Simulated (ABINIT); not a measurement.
# AlP (F-43m): G0W0 with ABINIT, start to end, part 2 of 3

Wanted: ground state, empty states, screening and self-energy for AlP (F-43m).

ABINIT 10.8.3; PBE and many-body steps on it, plane waves. Known limits of the many-body steps: not at the basis limit; coarse k mesh.

So far. Step 2 (Ground state): The gap is indirect, with the least direct gap 1.64 eV higher.

**3. Bands along the symmetry lines**

Level of this step: DFT, PBE, plane waves, norm-conserving pseudopotentials (ABINIT).

The cheap functional maps the bands first; the places of the edges decide which points the dearer methods must see.

File run.abi:

```
acell 3*1.0 Angstrom
rprim 
  -0.000000000000 2.736483713000 2.736483713000
  2.736483713000 -0.000000000000 2.736483713000
  2.736483713000 2.736483713000 -0.000000000000
ntypat 2
znucl 13 15
natom 2
typat 1 2
xred 
  0.000000000000 0.000000000000 0.000000000000
  0.750000000000 0.750000000000 0.750000000000
pp_dirpath "pseudos"
pseudos "Al.upf, P.upf"
ecut 18
iscf -2
irdden 1
kptopt 0
nkpt 50
kpt 
  0.00000000 0.00000000 0.00000000
  -0.06250000 -0.06250000 0.00000000
  -0.12500000 -0.12500000 0.00000000
  -0.18750000 -0.18750000 0.00000000
  -0.25000000 -0.25000000 0.00000000
  -0.31250000 -0.31250000 0.00000000
  -0.37500000 -0.37500000 0.00000000
  -0.43750000 -0.43750000 0.00000000
  -0.50000000 -0.50000000 0.00000000
  -0.48437500 -0.48437500 0.03125000
  -0.46875000 -0.46875000 0.06250000
  -0.45312500 -0.45312500 0.09375000
  -0.43750000 -0.43750000 0.12500000
  -0.42187500 -0.42187500 0.15625000
  -0.40625000 -0.40625000 0.18750000
  -0.39062500 -0.39062500 0.21875000
  -0.37500000 -0.37500000 0.25000000
  -0.37500000 0.00000000 0.37500000
  -0.32812500 0.00000000 0.32812500
  -0.28125000 0.00000000 0.28125000
  -0.23437500 0.00000000 0.23437500
  -0.18750000 0.00000000 0.18750000
  -0.14062500 0.00000000 0.14062500
  -0.09375000 0.00000000 0.09375000
  -0.04687500 0.00000000 0.04687500
  0.00000000 0.00000000 0.00000000
  0.00000000 0.00000000 0.06250000
  0.00000000 0.00000000 0.12500000
  0.00000000 0.00000000 0.18750000
  0.00000000 0.00000000 0.25000000
  0.00000000 0.00000000 0.31250000
  0.00000000 0.00000000 0.37500000
  0.00000000 0.00000000 0.43750000
  0.00000000 0.00000000 0.50000000
  -0.06250000 -0.03125000 0.46875000
  -0.12500000 -0.06250000 0.43750000
  -0.18750000 -0.09375000 0.40625000
  -0.25000000 -0.12500000 0.37500000
  -0.31250000 -0.15625000 0.34375000
  -0.37500000 -0.18750000 0.31250000
  -0.43750000 -0.21875000 0.28125000
  -0.50000000 -0.25000000 0.25000000
  -0.50000000 -0.28125000 0.21875000
  -0.50000000 -0.31250000 0.18750000
  -0.50000000 -0.34375000 0.15625000
  -0.50000000 -0.37500000 0.12500000
  -0.50000000 -0.40625000 0.09375000
  -0.50000000 -0.43750000 0.06250000
  -0.50000000 -0.46875000 0.03125000
  -0.50000000 -0.50000000 0.00000000
istwfk *1
nband 11
nbdbuf 2
tolwfr 1e-08
nstep 40
prtwf 0
prtvol 0
indata_prefix "in"
outdata_prefix "out"
tmpdata_prefix "tmp"
```

Launch:

```sh
$ OMP_NUM_THREADS=1 mpirun -n 8 abinit run.abi > log
```

Numbers of over 12 decimals in the logs are rounded to 6 here.

Log:

```text
.Version 10.8.3 of ABINIT. v10.8.2 released Aug 2026.

 Symmetries : space group F-4 3 m (#216); Bravais cF (face-center cubic)
[... echo of the input left out ...]
== DATASET  1 ==================================================================
-   mpi_nproc: 8, omp_nthreads: 1 (-1 if OMP is not activated)

--- !DatasetInfo
iteration_state: {dtset: 1, }
dimensions: {natom: 2, nkpt: 50, mband: 11, nsppol: 1, nspinor: 1, nspden: 1, mpw: 1036, }
cutoff_energies: {ecut:  18.0, pawecutdg:  -1.0, }
electrons: {nelect:   8.00000000E+00, charge:   0.00000000E+00, occopt:   1.00000000E+00, tsmear:   1.00000000E-02, }

 Real(R)+Recip(G) space primitive vectors, cartesian coordinates (Bohr,Bohr^-1):
 R(1)=  0.0000000  5.1712048  5.1712048  G(1)= -0.0966893  0.0966893  0.0966893
 R(2)=  5.1712048  0.0000000  5.1712048  G(2)=  0.0966893 -0.0966893  0.0966893
 R(3)=  5.1712048  5.1712048  0.0000000  G(3)=  0.0966893  0.0966893 -0.0966893
 Unit cell volume ucvol=  2.7657008E+02 bohr^3
 Angles (23,13,12)=  6.00000000E+01  6.00000000E+01  6.00000000E+01 degrees

 getcut: wavevector=  0.0000  0.0000  0.0000  ngfft=  30  30  30
         ecut(hartree)=     18.000   => boxcut(ratio)=   2.15028

--- Pseudopotential description ------------------------------------------------
- Al Generated using ONCVPSP code by D. R. Hamann
- 13.00000   3.00000  171031                  znucl, zion, pspdat
12 -101130 2 -1 1876                          pspcod,pspxc,lmax,lloc,mmax
     nproj     2     2     2
  pspatm : epsatm=    4.08140545
         --- l  ekb(1:nproj) -->
             0    5.126667    0.728291
             1    7.287548    0.832437
             2   -2.770497   -0.637722
 pspatm: atomic psp has been read  and splines computed

- P Generated using ONCVPSP code by D. R. Hamann
- 15.00000   5.00000  171031                  znucl, zion, pspdat
12 -101130 2 -1 1298                          pspcod,pspxc,lmax,lloc,mmax
     nproj     2     2     2
  pspatm : epsatm=    8.05910421
         --- l  ekb(1:nproj) -->
[...]
pspatm: atomic psp has been read  and splines computed

--------------------------------------------------------------------------------

================================================================================
 prteigrs : about to open file out_EIG
 Non-SCF case, kpt    1 (  0.00000  0.00000  0.00000), residuals and eigenvalues=
  1.41E-09  2.68E-09  3.92E-09  5.37E-09  3.60E-09  3.21E-09  4.69E-09  2.37E-09
[...]
-2.8277E-01  1.3870E-01  1.3870E-01  1.3870E-01  2.5714E-01  3.0584E-01
  3.0584E-01  3.0584E-01  4.6234E-01  4.6234E-01  5.1521E-01
 Non-SCF case, kpt    2 ( -0.06250 -0.06250  0.00000), residuals and eigenvalues=
  7.49E-10  2.88E-09  2.53E-09  6.08E-09  8.76E-09  4.61E-09  2.78E-09  4.24E-09
[...]
-2.8065E-01  1.2581E-01  1.3376E-01  1.3376E-01  2.7077E-01  2.9941E-01
[...]
1.52E-09  2.18E-09  1.82E-09  9.28E-09  9.66E-09  4.26E-09  8.34E-09  9.05E-09
[...]
-2.7438E-01  9.7695E-02  1.2148E-01  1.2148E-01  2.8341E-01  2.9768E-01
  3.3451E-01  3.3451E-01  4.1151E-01  4.7309E-01  5.5477E-01
[...]
Non-SCF case, kpt   49 ( -0.50000 -0.46875  0.03125), residuals and eigenvalues=
[...]
-1.9761E-01 -5.5097E-02  6.0245E-02  6.0589E-02  1.9989E-01  2.3245E-01
  5.3294E-01  5.4029E-01  5.5775E-01  5.7783E-01  6.0176E-01
 Non-SCF case, kpt   50 ( -0.50000 -0.50000  0.00000), residuals and eigenvalues=
[...]
-1.9768E-01 -5.5507E-02  6.1870E-02  6.1870E-02  1.9704E-01  2.2954E-01
  5.4267E-01  5.4267E-01  5.7828E-01  5.8022E-01  5.8022E-01

--- !ResultsGS
iteration_state: {dtset: 1, }
comment   : Summary of ground state results
lattice_vectors:
- [ -0.0000000,   5.1712048,   5.1712048, ]
- [  5.1712048,  -0.0000000,   5.1712048, ]
- [  5.1712048,   5.1712048,  -0.0000000, ]
lattice_lengths: [   7.31319,    7.31319,    7.31319, ]
lattice_angles: [ 60.000,  60.000,  60.000, ] # degrees, (23, 13, 12)
lattice_volume:   2.7657008E+02
convergence: {deltae:  0.000E+00, res2:  0.000E+00, residm:  9.996E-09, diffor:  0.000E+00, }
etotal    :  -9.28831606E+00
entropy   :   0.00000000E+00
fermie    :   1.38700352E-01
cartesian_stress_tensor: null
pressure_GPa: null
xred      :
- [  0.0000E+00,   0.0000E+00,   0.0000E+00, Al]
- [  7.5000E-01,   7.5000E-01,   7.5000E-01,  P]
cartesian_forces: null
force_length_stats: {min: null, max: null, mean: null, }

 Integrated electronic density in atomic spheres:
 ------------------------------------------------
 Atom  Sphere_radius  Integrated_density
[...]
================================================================================

 ----iterations are completed or convergence reached----

 Mean square residual over all n,k,spin=   52.035E-10; max=  99.960E-10
 reduced coordinates (array xred) for    2 atoms
[...]
cartesian coordinates (angstrom) at end:
    1      0.000000     0.000000     0.000000
    2      4.104726     4.104726     4.104726
 length scales=  1.889726125908  1.889726125908  1.889726125908 bohr
              =  1.000000000000  1.000000000000  1.000000000000 angstroms
 prteigrs : about to open file out_EIG
 Eigenvalues (hartree) for nkpt=  50  k points:
 kpt#   1, nband= 11, wtk=  1.00000, kpt=  0.0000  0.0000  0.0000 (reduced coord)
[...]
kpt#   2, nband= 11, wtk=  1.00000, kpt= -0.0625 -0.0625  0.0000 (reduced coord)
[...]
kpt#   3, nband= 11, wtk=  1.00000, kpt= -0.1250 -0.1250  0.0000 (reduced coord)
[...]
kpt#  49, nband= 11, wtk=  1.00000, kpt= -0.5000 -0.4687  0.0313 (reduced coord)
  -0.19761   -0.05510    0.06024    0.06059    0.19989    0.23245    0.53294    0.54029
   0.55775    0.57783    0.60176
 kpt#  50, nband= 11, wtk=  1.00000, kpt= -0.5000 -0.5000  0.0000 (reduced coord)
  -0.19768   -0.05551    0.06187    0.06187    0.19704    0.22954    0.54267    0.54267
   0.57828    0.58022    0.58022

== END DATASET(S) ==============================================================
================================================================================

 -outvars: echo values of variables after computation  --------
            nband          11
             nkpt          50
          spgroup         216
 [... the other variables as echoed above ...]

 Calculation completed.
```

Elapsed: 2.7 s, on 8 MPI ranks of Intel Xeon 6975P-C (Granite Rapids), shared host; peak memory 0.07 GiB.

This step gave:

| Property | Result |
| --- | --- |
| gap | 1.588 eV |
| k of the valence top | 0, 0, 0 |
| k of the conduction bottom | -0.5, -0.5, 0 |
| least direct gap | 3.223 eV |

The gap is 1.588 eV, as in the run before at this level.

The electronic bands at the labelled points (eV, zero at the top of the highest filled band; v1 is the highest filled band, c1 the lowest empty one):

```tsv
point	v4	v3	v2	v1	c1	c2	c3	c4
Γ	-11.47	0.00	0.00	0.00	3.22	4.55	4.55	4.55
halfway	-10.59	-2.89	-1.28	-1.28	2.86	4.07	7.05	7.05
X	-9.15	-5.28	-2.09	-2.09	1.59	2.47	10.99	10.99
halfway	-9.14	-5.20	-2.66	-2.00	1.96	3.20	9.91	10.24
U	-9.18	-5.00	-3.39	-1.72	2.44	5.10	8.42	8.69
jump to K	-9.18	-5.00	-3.39	-1.72	2.44	5.10	8.42	8.69
halfway	-10.51	-3.42	-1.93	-0.42	4.26	5.24	5.48	6.16
Γ	-11.47	0.00	0.00	0.00	3.22	4.55	4.55	4.55
halfway	-10.82	-3.16	-0.44	-0.44	3.29	5.13	5.13	6.88
L	-9.81	-5.50	-0.76	-0.76	2.78	4.81	4.81	8.25
halfway	-9.50	-5.14	-2.58	-1.47	3.94	4.52	6.86	7.67
W	-9.10	-4.90	-3.15	-2.79	4.32	5.90	6.14	6.35
halfway	-9.13	-5.12	-2.63	-2.49	2.66	3.58	8.61	8.98
X	-9.15	-5.28	-2.09	-2.09	1.59	2.47	10.99	10.99
```

The electronic bands as a text plot (rows in eV, shown from -8.0 to 7.1 only):

```
    6.8 |    +++            ++              +         ++++ +
    6.2 |    +             +  +++++        +         +   ++
    5.6 |  ++                 +++  ++               +    + +
    4.9 | +  +            +     ++++++  ++++++++++++   ++   +
    4.3 |++++ ++         +      +++++++++           ++++++++
    3.7 | ++++  ++      +   ++++     +  ++++        +++     ++
    3.0 |+    ++  +    +   +          ++    ++++++++          ++
    2.4 |       ++ ++++  ++                                  ++ +
    1.8 |         +++++++                                      ++
    1.1 |
    0.5 |
   -0.1 |**                     ************
   -0.7 |  ***                **   ***      *********
   -1.4 |  ** ****         ***   ****    **         ***
   -2.0 |    *    *********     *          *         * **      **
   -2.6 |     **       **     ** **                   *  ******
   -3.3 |                *****  *           *          ******
   -3.9 |       **            **             **
   -4.5 |         *         **                 *
   -5.2 |          *********                    * ***************
   -5.8 |                                        *
   -6.4 |
   -7.1 |
   -7.7 |
         Γ           X  U|K            Γ         L        W     X
```

**4. Empty states on the mesh, 4×4×4 mesh, 200 bands**

The sums over transitions need many empty states on a uniform mesh; this step solves for them.

File run.abi:

```
acell 3*1.0 Angstrom
rprim 
  -0.000000000000 2.736483713000 2.736483713000
  2.736483713000 -0.000000000000 2.736483713000
  2.736483713000 2.736483713000 -0.000000000000
ntypat 2
znucl 13 15
natom 2
typat 1 2
xred 
  0.000000000000 0.000000000000 0.000000000000
  0.750000000000 0.750000000000 0.750000000000
pp_dirpath "pseudos"
pseudos "Al.upf, P.upf"
ecut 18
ngkpt 4 4 4
nshiftk 1
shiftk 0 0 0
kptopt 1
chksymbreak 0
irdden 1
istwfk *1
nband 200
prtvol 0
optdriver 6
gwr_task "HDIAGO"
paral_kgb 0
occopt 1
indata_prefix "in"
outdata_prefix "out"
tmpdata_prefix "tmp"
```

Log:

```text
[banner, memory and clock lines left out]
.Version 10.8.3 of ABINIT. v10.8.2 released Aug 2026.

 Symmetries : space group F-4 3 m (#216); Bravais cF (face-center cubic)
[... echo of the input left out ...]
== DATASET  1 ==================================================================
-   mpi_nproc: 8, omp_nthreads: 1 (-1 if OMP is not activated)

--- !DatasetInfo
iteration_state: {dtset: 1, }
dimensions: {natom: 2, nkpt: 8, mband: 200, nsppol: 1, nspinor: 1, nspden: 1, mpw: 1036, }
cutoff_energies: {ecut:  18.0, pawecutdg:  -1.0, }
electrons: {nelect:   8.00000000E+00, charge:   0.00000000E+00, occopt:   1.00000000E+00, tsmear:   1.00000000E-02, }

.Using double precision arithmetic; gwpc =  8

- Reading GS density from: in_DEN

--- Pseudopotential description ------------------------------------------------
- Al Generated using ONCVPSP code by D. R. Hamann
- 13.00000   3.00000  171031                  znucl, zion, pspdat
12 -101130 2 -1 1876                          pspcod,pspxc,lmax,lloc,mmax
     nproj     2     2     2
  pspatm : epsatm=    4.08140545
         --- l  ekb(1:nproj) -->
             0    5.126667    0.728291
             1    7.287548    0.832437
             2   -2.770497   -0.637722
 pspatm: atomic psp has been read  and splines computed

- P Generated using ONCVPSP code by D. R. Hamann
- 15.00000   5.00000  171031                  znucl, zion, pspdat
12 -101130 2 -1 1298                          pspcod,pspxc,lmax,lloc,mmax
     nproj     2     2     2
  pspatm : epsatm=    8.05910421
         --- l  ekb(1:nproj) -->
             0    6.598722    1.052341
             1    3.369366    0.884600
             2   -3.154982   -0.827415
 pspatm: atomic psp has been read  and splines computed

   9.71240773E+01                                ecore*ucvol(ha*bohr**3)

 Total charge density [el/Bohr^3]
)     Maximum=    1.2301E-01  at reduced coord.    0.8000    0.8333    0.8333
)     Minimum=    1.5262E-03  at reduced coord.    0.0000    0.0000    0.0000
   Integrated=    8.0000E+00

 === KS gaps after direct diagonalization ===
 Indirect band gap semiconductor
 Fundamental gap:     1.587 (eV)
   VBM:     3.774 (eV) at k: [ 0.0000E+00,  0.0000E+00,  0.0000E+00]
   CBM:     5.362 (eV) at k: [ 5.0000E-01,  5.0000E-01,  0.0000E+00]
 Direct gap:         3.223 (eV) at k: [ 0.0000E+00,  0.0000E+00,  0.0000E+00]

== END DATASET(S) ==============================================================

 -outvars: echo values of variables after computation  --------
           etotal      0.0000000000E+00
            nband         200
             nkpt           8
          spgroup         216
 [... the other variables as echoed above ...]

 Calculation completed.
```

Run time: 2.3 s. Hardware: 8 MPI ranks; peak memory 0.12 GiB; 16 s of CPU time.

This step gave:

| Quantity | Value |
| --- | --- |
| gap | 1.587 eV |
| k of the valence top | 0, 0, 0 |
| k of the conduction bottom | 0.5, 0.5, 0 |
| least direct gap | 3.223 eV |
| k points computed | 8 |
| lowest point of the top converged band, above the valence top | 144.9838 eV |

On this mesh the gap is 1.587 eV.

**5. Screening, 4×4×4 mesh, 192 bands, screening to 217.7 eV**

The RPA dielectric matrix is built and inverted for each q.

This step: RPA screening on PBE, plane waves, norm-conserving pseudopotentials.

Changes to run.abi since step 4:

```diff
@@ -20,10 +20,11 @@
 chksymbreak 0
-irdden 1
 istwfk *1
-nband 200
-prtvol 0
-optdriver 6
-gwr_task "HDIAGO"
-paral_kgb 0
 occopt 1
+irdwfk 1
+optdriver 3
+nband 192
+ecuteps 8
+inclvkb 2
+awtr 1
+symchi 1
 indata_prefix "in"
```

Log:

```text
.Version 10.8.3 of ABINIT. v10.8.2 released Aug 2026.

 Symmetries : space group F-4 3 m (#216); Bravais cF (face-center cubic)
[... echo of the input left out ...]
== DATASET  1 ==================================================================
-   mpi_nproc: 8, omp_nthreads: 1 (-1 if OMP is not activated)

--- !DatasetInfo
iteration_state: {dtset: 1, }
dimensions: {natom: 2, nkpt: 8, mband: 192, nsppol: 1, nspinor: 1, nspden: 1, mpw: 1036, }
cutoff_energies: {ecut:  18.0, pawecutdg:  -1.0, }
electrons: {nelect:   8.00000000E+00, charge:   0.00000000E+00, occopt:   1.00000000E+00, tsmear:   1.00000000E-02, }

 SCREENING: Calculation of the susceptibility and dielectric matrices

 Based on a program developped by R.W. Godby, V. Olevano, G. Onida, and L. Reining.
 Incorporated in ABINIT by V. Olevano, G.-M. Rignanese, and M. Torrent.
.Using double precision arithmetic ; gwpc =  8

[... cell and pseudopotentials left out ...]
--------------------------------------------------------------------------------

 ==== K-mesh for the wavefunctions ====
 Number of points in the irreducible wedge :     8
[... list of points left out ...]
 Together with 24 symmetry operations and time-reversal symmetry
 yields    64 points in the full Brillouin Zone.

 ==== Q-mesh for the screening function ====
 Number of points in the irreducible wedge :     8
[... list of points left out ...]
 Together with 24 symmetry operations and time-reversal symmetry
 yields    64 points in the full Brillouin Zone.

 setmesh: FFT mesh size selected  =    24x   24x   24
          total number of points  =        13824

 vcoul_init : cutoff-mode = AUXILIARY_FUNCTION
 q-points for optical limit:   1
     1)      0.000010    0.000020    0.000030

- screening: taking advantage of time-reversal symmetry
- Maximum band index for partially occupied states nbvw = 4
- Remaining bands to be divided among processors   nbcw = 188
- Number of bands treated by each node ~23

 Number of electrons calculated from density =    8.0000; Expected =    8.0000
 average of density, n =  0.028926
 r_s =    2.0209
 omega_plasma =   16.4058 [eV]

 calculating chi0 at frequencies [eV] :
  1    0.000000E+00    0.000000E+00
  2    0.000000E+00    1.640582E+01

--------------------------------------------------------------------------------
  q-point number  1        q = ( 0.000000, 0.000000, 0.000000) [r.l.u.]
--------------------------------------------------------------------------------
[... chi0 elements left out ...]
 For q-point:  0.000010 0.000020 0.000030
  dielectric constant =  10.7346
  dielectric constant without local fields =  12.2238

  Average fulfillment of the sum rule on Im[epsilon] for q-point    1 :     93.05  [%]
[... wings left out ...]
  q-point number  2        q = ( 0.250000, 0.000000, 0.000000) [r.l.u.]
--------------------------------------------------------------------------------
[... chi0 elements left out ...]
  Average fulfillment of the sum rule on Im[epsilon] for q-point    2 :     94.04  [%]

 [... 6 further q-points ...]
```

Elapsed: 8.7 s, on 8 MPI ranks; peak memory 1 GiB; 67 s of CPU time.

This step gave:

* ε∞ with local fields, on this mesh, along the program's q direction: 10.73
* the same without local fields: 12.22
* plasma frequency: 16.41 eV
* plane waves in the screening matrix: 307

Local fields lower ε∞ by 12 %. On a Γ-centred mesh this coarse the value itself is usually too large, while a short band sum pulls it down.

(Part 2 of 3 ends here.)

[Paths, hosts, dates, memory and timing lines, banners, echoed tables and standing remarks are left out of the program output.]

[Logs are printed without paths, hosts, clocks, repeated set-up lines and the standing remarks that a program may print on its own settings, such as how far it seeks lower states.]

[Runs of the session that timed out or met a known fault of the program may be left out.]

[Hosts, paths, dates, database ids (printed as entryN), source tags and the programs' standing remarks are cut or masked in the printed files.]

[G0W0 gaps are taken among the corrected bands and points alone; a level outside them can change the order at an edge.]

[Where the unnamed code stands beside ABINIT at settings called matched, ABINIT's density can come from a denser mesh and the files from another edition; pairs whose starting gaps differed by over 0.03 eV were left out, so agreement reads better than it is.]
